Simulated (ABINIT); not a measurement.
# PbS (R3m): a self-consistent loop beyond G0W0, cycle by cycle

Wanted: G0W0 and self-consistent gaps of PbS (R3m), with the cost of the cycles.

Calculated with ABINIT 10.8.3; LDA and many-body steps on it, plane waves.

### 1. The structure

Symmetry: R3m, No. 160, trigonal system. The conventional cell has a = 4.225 Å, b = 4.225 Å, c = 10.356 Å, α = 90.00°, β = 90.00°, γ = 120.00°. Nearest to Pb lie 6 S at 2.96 to 3.02 Å. S has 6 Pb at 2.96 to 3.02 Å nearest. Farther neighbours and most contacts between anions are not listed.

The cell and positions are those that the Materials Project relaxed with its own functionals (PBE, PBE+U or r2SCAN), kept fixed. This is not the form that PbS usually takes at ambient conditions. Spin-orbit coupling is left out unless a step names it.

### 2. Empty states on the mesh, 4×4×4 mesh, 58 bands

This step: ABINIT 10.8.3; DFT, LDA, plane waves, norm-conserving pseudopotentials.

The sums over transitions need many empty states on a uniform mesh; this step solves for them.

Input file run.abi:

```
acell 3*1.0 Angstrom
rprim 
  2.112661705785 1.219745804520 3.451916251808
  -2.112661705785 1.219745804520 3.451916251808
  0.000000000000 -2.439491609106 3.451916251784
ntypat 2
znucl 82 16
natom 2
typat 1 2
xred 
  0.980565780000 0.980565780000 0.980565780000
  0.475035550000 0.475035550000 0.475035550000
pp_dirpath "pseudos"
pseudos "Pb.upf, S.upf"
ecut 32
ngkpt 4 4 4
nshiftk 1
shiftk 0 0 0
kptopt 1
chksymbreak 0
iscf -2
irdden 1
istwfk *1
nband 58
nbdbuf 4
tolwfr 1e-09
nstep 60
prtvol 0
indata_prefix "in"
outdata_prefix "out"
tmpdata_prefix "tmp"
```

Command:

```bash
> OMP_NUM_THREADS=1 mpirun -n 8 abinit run.abi > log
```

Numbers of over 12 decimals in the logs are rounded to 6 here.

What it wrote:

```text
.Version 10.8.3 of ABINIT. v10.8.2 released Aug 2026.

 Symmetries : space group R3 m (#160); Bravais hR (rhombohedral)
[... echo of the input left out ...]
== DATASET  1 ==================================================================
-   mpi_nproc: 8, omp_nthreads: 1 (-1 if OMP is not activated)
-    --> not optimal distribution: autoparal keyword recommended in input file <--

--- !DatasetInfo
iteration_state: {dtset: 1, }
dimensions: {natom: 2, nkpt: 13, mband: 58, nsppol: 1, nspinor: 1, nspden: 1, mpw: 3138, }
cutoff_energies: {ecut:  32.0, pawecutdg:  -1.0, }
[...]
1.40651    1.40651    1.46893    1.46893    1.47366    1.49292    1.50063    1.50063
   1.51806    1.51806    1.51906    1.61536    1.61536    1.61612    1.70925    1.74184
   1.74191    1.74249
 prteigrs : prtvol=0 or 1, do not print more k-points.

== END DATASET(S) ==============================================================
================================================================================

 -outvars: echo values of variables after computation  --------
            nband          58
             nkpt          13
          spgroup         160
 [... the other variables as echoed above ...]

 Calculation completed.
```

Elapsed: 19 s, on 8 MPI ranks of Arm Neoverse N1, shared host; peak memory 0.53 GiB; 2.5 min of CPU time.

Numbers from this step:

| Item | Value |
| --- | --- |
| gap | 0.3282 eV |
| k of the valence top | 0.5, 0, 0 |
| k of the conduction bottom | 0.5, 0, 0 |
| least direct gap | 0.3282 eV |
| k points computed | 13 |
| lowest point of the top converged band, above the valence top | 37.54 eV |

On this mesh the gap is 0.328 eV.

The density comes from a self-consistent run that is not shown.

### 3. Screening, 4×4×4 mesh, 54 bands, screening to 108.8 eV

The RPA dielectric matrix is built and inverted for each q.

This step: RPA screening on LDA, plane waves, norm-conserving pseudopotentials.

run.abi, as its differences from that of step 2:

```diff
@@ -20,10 +20,11 @@
 chksymbreak 0
-iscf -2
-irdden 1
 istwfk *1
-nband 58
-nbdbuf 4
-tolwfr 1e-09
-nstep 60
-prtvol 0
+occopt 1
+irdwfk 1
+optdriver 3
+nband 54
+ecuteps 4
+inclvkb 2
+awtr 1
+symchi 1
 indata_prefix "in"
```

What it wrote:

```text
.Version 10.8.3 of ABINIT. v10.8.2 released Aug 2026.

 Symmetries : space group R3 m (#160); Bravais hR (rhombohedral)
[... echo of the input left out ...]
== DATASET  1 ==================================================================
-   mpi_nproc: 8, omp_nthreads: 1 (-1 if OMP is not activated)

--- !DatasetInfo
iteration_state: {dtset: 1, }
dimensions: {natom: 2, nkpt: 13, mband: 54, nsppol: 1, nspinor: 1, nspden: 1, mpw: 3138, }
cutoff_energies: {ecut:  32.0, pawecutdg:  -1.0, }
electrons: {nelect:   2.80000000E+01, charge:   0.00000000E+00, occopt:   1.00000000E+00, tsmear:   1.00000000E-02, }

 SCREENING: Calculation of the susceptibility and dielectric matrices

 Based on a program developped by R.W. Godby, V. Olevano, G. Onida, and L. Reining.
 Incorporated in ABINIT by V. Olevano, G.-M. Rignanese, and M. Torrent.
.Using double precision arithmetic ; gwpc =  8

[... cell and pseudopotentials left out ...]
--------------------------------------------------------------------------------

 ==== K-mesh for the wavefunctions ====
 Number of points in the irreducible wedge :    13
[... list of points left out ...]
 Together with  6 symmetry operations and time-reversal symmetry
 yields    64 points in the full Brillouin Zone.

 ==== Q-mesh for the screening function ====
 Number of points in the irreducible wedge :    13
[... list of points left out ...]
 Together with  6 symmetry operations and time-reversal symmetry
 yields    64 points in the full Brillouin Zone.

 setmesh: FFT mesh size selected  =    27x   27x   27
          total number of points  =        19683

 vcoul_init : cutoff-mode = AUXILIARY_FUNCTION
 q-points for optical limit:   1
     1)      0.000010    0.000020    0.000030

- screening: taking advantage of time-reversal symmetry
- Maximum band index for partially occupied states nbvw = 14
- Remaining bands to be divided among processors   nbcw = 40
- Number of bands treated by each node ~5

 Number of electrons calculated from density =   28.0000; Expected =   28.0000
 average of density, n =  0.077741
 r_s =    1.4535
 omega_plasma =   26.8956 [eV]

 calculating chi0 at frequencies [eV] :
  1    0.000000E+00    0.000000E+00
  2    0.000000E+00    2.689558E+01

--------------------------------------------------------------------------------
  q-point number  1        q = ( 0.000000, 0.000000, 0.000000) [r.l.u.]
--------------------------------------------------------------------------------
[... chi0 elements left out ...]
 For q-point:  0.000010 0.000020 0.000030
  dielectric constant =  71.0861
  dielectric constant without local fields =  77.5682

  Average fulfillment of the sum rule on Im[epsilon] for q-point    1 :     48.29  [%]
[... wings left out ...]
  q-point number  2        q = ( 0.250000, 0.000000, 0.000000) [r.l.u.]
--------------------------------------------------------------------------------
[... chi0 elements left out ...]
  Average fulfillment of the sum rule on Im[epsilon] for q-point    2 :     67.66  [%]

 [... 11 further q-points ...]
```

It took 28 s on 8 MPI ranks; peak memory 1.3 GiB.

This step gave:

| Item | Value |
| --- | --- |
| ε∞ with local fields, on this mesh, along the program's q direction | 71.09 |
| the same without local fields | 77.57 |
| plasma frequency | 26.90 eV |
| plane waves in the screening matrix | 137 |

Local fields lower ε∞ by 8 %. On a Γ-centred mesh this coarse the value itself is usually too large, while a short band sum pulls it down.

### 4. G0W0

The self-energy is evaluated for the states that the input lists, and the levels follow from it, in one-shot runs by the linearised quasiparticle equation.

This step: G0W0 on LDA, plane waves, norm-conserving pseudopotentials.

run.abi, as its differences from that of step 3:

```diff
@@ -23,8 +23,17 @@
 irdwfk 1
-optdriver 3
+optdriver 4
 nband 54
+gwcalctyp 0
+ecutsigx 32
+symsigma 1
+nkptgw 2
+kptgw 
+  0.5000000000 0.0000000000 0.0000000000
+  0.0000000000 0.0000000000 0.0000000000
+bdgw 
+  13 16
+  12 17
 ecuteps 4
-inclvkb 2
-awtr 1
-symchi 1
+irdscr 1
+ppmodel 1
 indata_prefix "in"
```

What it wrote:

```text
.Version 10.8.3 of ABINIT. v10.8.2 released Aug 2026.

 Symmetries : space group R3 m (#160); Bravais hR (rhombohedral)
[... echo of the input left out ...]
== DATASET  1 ==================================================================
-   mpi_nproc: 8, omp_nthreads: 1 (-1 if OMP is not activated)

--- !DatasetInfo
iteration_state: {dtset: 1, }
dimensions: {natom: 2, nkpt: 13, mband: 54, nsppol: 1, nspinor: 1, nspden: 1, mpw: 3138, }
cutoff_energies: {ecut:  32.0, pawecutdg:  -1.0, }
electrons: {nelect:   2.80000000E+01, charge:   0.00000000E+00, occopt:   1.00000000E+00, tsmear:   1.00000000E-02, }

 SIGMA: Calculation of the GW corrections

 Based on a program developped by R.W. Godby, V. Olevano, G. Onida, and L. Reining.
 Incorporated in ABINIT by V. Olevano, G.-M. Rignanese, and M. Torrent.
.Using double precision arithmetic ; gwpc =  8

[... cell and pseudopotentials left out ...]
--------------------------------------------------------------------------------

 ==== K-mesh for the wavefunctions ====
 Number of points in the irreducible wedge :    13
[... list of points left out ...]
 Together with  6 symmetry operations and time-reversal symmetry
 yields    64 points in the full Brillouin Zone.

 ==== Q-mesh for screening function ====
 Number of points in the irreducible wedge :    13
[... list of points left out ...]
 Together with  6 symmetry operations and time-reversal symmetry
 yields    64 points in the full Brillouin Zone.

 vcoul_init : cutoff-mode = AUXILIARY_FUNCTION
 q-points for optical limit:   1
     1)      0.000010    0.000020    0.000030
 setmesh: FFT mesh size selected  =    45x   45x   45
          total number of points  =        91125

 Number of electrons calculated from density =   28.0000; Expected =   28.0000
 average of density, n =  0.077741
 r_s =    1.4535
 omega_plasma =   26.8956 [eV]

 === KS Band Gaps ===
  >>>> For spin  1
   Minimum direct gap =   0.3282 [eV], located at k-point      :   0.5000  0.0000  0.0000
   Fundamental gap    =   0.3282 [eV], Top of valence bands at :   0.5000  0.0000  0.0000
                                       Bottom of conduction at :   0.5000  0.0000  0.0000
 SIGMA fundamental parameters:
 PLASMON POLE MODEL  1
 number of plane-waves for SigmaX                 3119
 number of plane-waves for SigmaC and W            137
 number of plane-waves for wavefunctions          3119
 number of bands                                    54
 number of independent spin polarizations            1
 number of spinorial components                      1
 number of k-points in IBZ                          13
 number of q-points in IBZ                          13
 number of symmetry operations                       6
 number of k-points in BZ                           64
 number of q-points in BZ                           64
 number of frequencies for dSigma/dE                 9
 frequency step for dSigma/dE [eV]                0.25
 number of omega for Sigma on real axis              0
 max omega for Sigma on real axis  [eV]           0.00
 zcut for avoiding poles [eV]                     0.10

 EPSILON^-1 parameters (SCR file):
 dimension of the eps^-1 matrix on file            137
 dimension of the eps^-1 matrix used               137
 number of plane-waves for wavefunctions          3119
 number of bands                                    54
 number of q-points in IBZ                          13
 number of frequencies                               2
 number of real frequencies                          1
 number of imag frequencies                          1

 matrix elements of self-energy operator (all in [eV])

 Perturbative Calculation

--- !SelfEnergy_ee
iteration_state: {dtset: 1, }
kpoint     : [   0.500,    0.000,    0.000, ]
spin       : 1
KS_gap     :    0.328
QP_gap     :    0.637
Delta_QP_KS:    0.309
data: !SigmaeeData |
     Band     E0 <VxcDFT>   SigX SigC(E0)      Z dSigC/dE  Sig(E)    E-E0       E
       13   4.829 -12.887 -15.724   2.596   0.766  -0.306 -13.072  -0.185   4.644
       14   6.439 -13.791 -15.041   1.426   0.782  -0.278 -13.653   0.138   6.577
       15   6.767 -10.406  -6.767  -3.084   0.805  -0.242  -9.959   0.447   7.214
       16   8.376 -11.315  -7.216  -3.237   0.806  -0.240 -10.620   0.695   9.072

--- !SelfEnergy_ee
iteration_state: {dtset: 1, }
kpoint     : [   0.000,    0.000,    0.000, ]
spin       : 1
KS_gap     :    7.008
QP_gap     :    8.035
Delta_QP_KS:    1.028
data: !SigmaeeData |
     Band     E0 <VxcDFT>   SigX SigC(E0)      Z dSigC/dE  Sig(E)    E-E0       E
       12   4.444 -12.574 -15.513   2.740   0.763  -0.311 -12.725  -0.151   4.292
       13   4.444 -12.574 -15.513   2.740   0.763  -0.311 -12.725  -0.151   4.292
       14   4.447 -12.567 -15.502   2.737   0.763  -0.311 -12.718  -0.151   4.296
       15  11.455 -12.341  -7.023  -4.204   0.787  -0.271 -11.465   0.877  12.331
       16  11.479 -12.365  -7.031  -4.213   0.786  -0.273 -11.484   0.880  12.359
       17  11.479 -12.365  -7.031  -4.213   0.786  -0.273 -11.484   0.880  12.359

== END DATASET(S) ==============================================================
================================================================================

 -outvars: echo values of variables after computation  --------
           etotal      0.0000000000E+00
            nband          54
             nkpt          13
          spgroup         160
 [... the other variables as echoed above ...]

 Calculation completed.
```

It took 7.1 s on 8 MPI ranks; peak memory 0.95 GiB; 56 s of CPU time.

Numbers from this step:

```
G0W0 gap on the points computed              : 0.6370 eV
starting gap on the mesh                     : 0.3282 eV
k of the valence top                         : 0.5, 0, 0
k of the conduction bottom                   : 0.5, 0, 0
Z at the valence top                         : 0.782
Z at the conduction bottom                   : 0.805
least direct G0W0 gap on the computed points : 0.6370 eV
```

The gap on the mesh goes from 0.33 eV to 0.64 eV, a correction of +0.31 eV.

### 5. QSGW, cycle 1

This step: QSGW on LDA, plane waves, norm-conserving pseudopotentials.

run.abi, as its differences from that of step 4:

```diff
@@ -25,12 +25,34 @@
 nband 54
-gwcalctyp 0
+gwcalctyp 28
 ecutsigx 32
-symsigma 1
-nkptgw 2
+symsigma 0
+nkptgw 13
 kptgw 
+  0.0000000000 0.0000000000 0.0000000000
+  0.2500000000 0.0000000000 0.0000000000
   0.5000000000 0.0000000000 0.0000000000
-  0.0000000000 0.0000000000 0.0000000000
+  0.2500000000 0.2500000000 0.0000000000
+  0.5000000000 0.2500000000 0.0000000000
+  -0.2500000000 0.2500000000 0.0000000000
+  0.5000000000 0.5000000000 0.0000000000
+  0.2500000000 0.2500000000 0.2500000000
+  0.5000000000 0.2500000000 0.2500000000
+  -0.2500000000 0.2500000000 0.2500000000
+  0.5000000000 0.5000000000 0.2500000000
+  -0.2500000000 0.5000000000 0.2500000000
+  0.5000000000 0.5000000000 0.5000000000
 bdgw 
-  13 16
-  12 17
+  11 21
+  11 21
+  11 21
+  11 21
+  11 21
+  11 21
+  11 21
+  11 21
+  11 21
+  11 21
+  11 21
+  11 21
+  11 21
 ecuteps 4
@@ -38,2 +60,3 @@
 ppmodel 1
+rhoqpmix 0.3
 indata_prefix "in"
```

What it wrote:

```text
.Version 10.8.3 of ABINIT. v10.8.2 released Aug 2026.

 Symmetries : space group R3 m (#160); Bravais hR (rhombohedral)
[... echo of the input left out ...]
== DATASET  1 ==================================================================
-   mpi_nproc: 8, omp_nthreads: 1 (-1 if OMP is not activated)

--- !DatasetInfo
iteration_state: {dtset: 1, }
dimensions: {natom: 2, nkpt: 13, mband: 54, nsppol: 1, nspinor: 1, nspden: 1, mpw: 3138, }
cutoff_energies: {ecut:  32.0, pawecutdg:  -1.0, }
electrons: {nelect:   2.80000000E+01, charge:   0.00000000E+00, occopt:   1.00000000E+00, tsmear:   1.00000000E-02, }

 SIGMA: Calculation of the GW corrections

 Based on a program developped by R.W. Godby, V. Olevano, G. Onida, and L. Reining.
 Incorporated in ABINIT by V. Olevano, G.-M. Rignanese, and M. Torrent.
.Using double precision arithmetic ; gwpc =  8

[... cell and pseudopotentials left out ...]
--------------------------------------------------------------------------------

 ==== K-mesh for the wavefunctions ====
 Number of points in the irreducible wedge :    13
[... list of points left out ...]
 Together with  6 symmetry operations and time-reversal symmetry
 yields    64 points in the full Brillouin Zone.

 ==== Q-mesh for screening function ====
 Number of points in the irreducible wedge :    13
[... list of points left out ...]
 Together with  6 symmetry operations and time-reversal symmetry
 yields    64 points in the full Brillouin Zone.

 vcoul_init : cutoff-mode = AUXILIARY_FUNCTION
 q-points for optical limit:   1
     1)      0.000010    0.000020    0.000030
 setmesh: FFT mesh size selected  =    45x   45x   45
          total number of points  =        91125

 Number of electrons calculated from density =   28.0000; Expected =   28.0000
[...]
QP_gap     :    3.977
Delta_QP_KS:    0.946
data: !SigmaeeData |
     Band     E_DFT   <VxcDFT>   E(N-1)  <Hhartree>   SigX  SigC[E(N-1)]    Z     dSigC/dE  Sig[E(N)]  DeltaE  E(N)_pert E(N)_diago
[...]
--- !SelfEnergy_ee
iteration_state: {dtset: 1, }
kpoint     : [   0.500,    0.500,    0.500, ]
spin       : 1
KS_gap     :    0.414
QP_gap     :    0.721
Delta_QP_KS:    0.307
data: !SigmaeeData |
     Band     E_DFT   <VxcDFT>   E(N-1)  <Hhartree>   SigX  SigC[E(N-1)]    Z     dSigC/dE  Sig[E(N)]  DeltaE  E(N)_pert E(N)_diago
[...]
20    16.499   -10.467    16.499    26.967    -4.449    -5.040     1.000     0.000    -9.488     0.979    17.478    17.483
       21    16.826   -10.473    16.826    27.299    -4.453    -5.061     1.000     0.000    -9.514     0.959    17.785    17.795

 New Fermi energy :        2.562013E-01 Ha ,    6.971594E+00 eV

 === QP Band Gaps ===
  >>>> For spin  1
   Minimum direct gap =   0.6894 [eV], located at k-point      :   0.5000  0.0000  0.0000
   Fundamental gap    =   0.6894 [eV], Top of valence bands at :   0.5000  0.0000  0.0000
                                       Bottom of conduction at :   0.5000  0.0000  0.0000

 writing QP data on file : out_QPS

 Convergence of QP corrections
 >>>>> For spin  1 <<<<<
.  kptgw no:  1; Maximum DeltaE = (     NaN     NaN) for band index:  7
.  kptgw no:  2; Maximum DeltaE = (   0.631   0.000) for band index:  7
.  kptgw no:  3; Maximum DeltaE = (   0.729   0.000) for band index:  9
.  kptgw no:  4; Maximum DeltaE = (   0.389  -0.001) for band index:  7
[...]
.  kptgw no: 12; Maximum DeltaE = (   0.092   0.001) for band index: 11
.  kptgw no: 13; Maximum DeltaE = (   0.926   0.002) for band index: 10

== END DATASET(S) ==============================================================
================================================================================

 -outvars: echo values of variables after computation  --------
           etotal      0.0000000000E+00
            nband          54
             nkpt          13
          spgroup         160
 [... the other variables as echoed above ...]

 Calculation completed.
```

Run time: 2.5 min. Hardware: 8 MPI ranks; peak memory 2.8 GiB.

Numbers from this step:

| Quantity | Value |
| --- | --- |
| quasiparticle gap on the mesh | 0.6890 eV |
| gap of the density functional on the mesh | 0.3282 eV |
| k of the valence top | 0.5, 0, 0 |
| k of the conduction bottom | 0.5, 0, 0 |
| Z at the valence top | 1 |
| Z at the conduction bottom | 1 |
| least direct quasiparticle gap on the computed points | 0.6890 eV |

Against G0W0 in ABINIT (4×4×4 mesh, 54 bands, screening to 108.8 eV, Godby-Needs plasmon pole), the gap moves by +0.052 eV.

[end of part 1 of 4]

[Paths, hosts, dates, memory and timing lines, banners, echoed tables and standing remarks are left out of the program output.]

[Logs are printed without paths, hosts, clocks, repeated set-up lines and the standing remarks that a program may print on its own settings, such as how far it seeks lower states.]

[Runs of the session that timed out or met a known fault of the program may be left out.]

[Hosts, paths, dates, database ids (printed as entryN), source tags and the programs' standing remarks are cut or masked in the printed files.]

[G0W0 gaps are taken among the corrected bands and points alone; a level outside them can change the order at an edge.]

[Where the unnamed code stands beside ABINIT at settings called matched, ABINIT's density can come from a denser mesh and the files from another edition; pairs whose starting gaps differed by over 0.03 eV were left out, so agreement reads better than it is.]
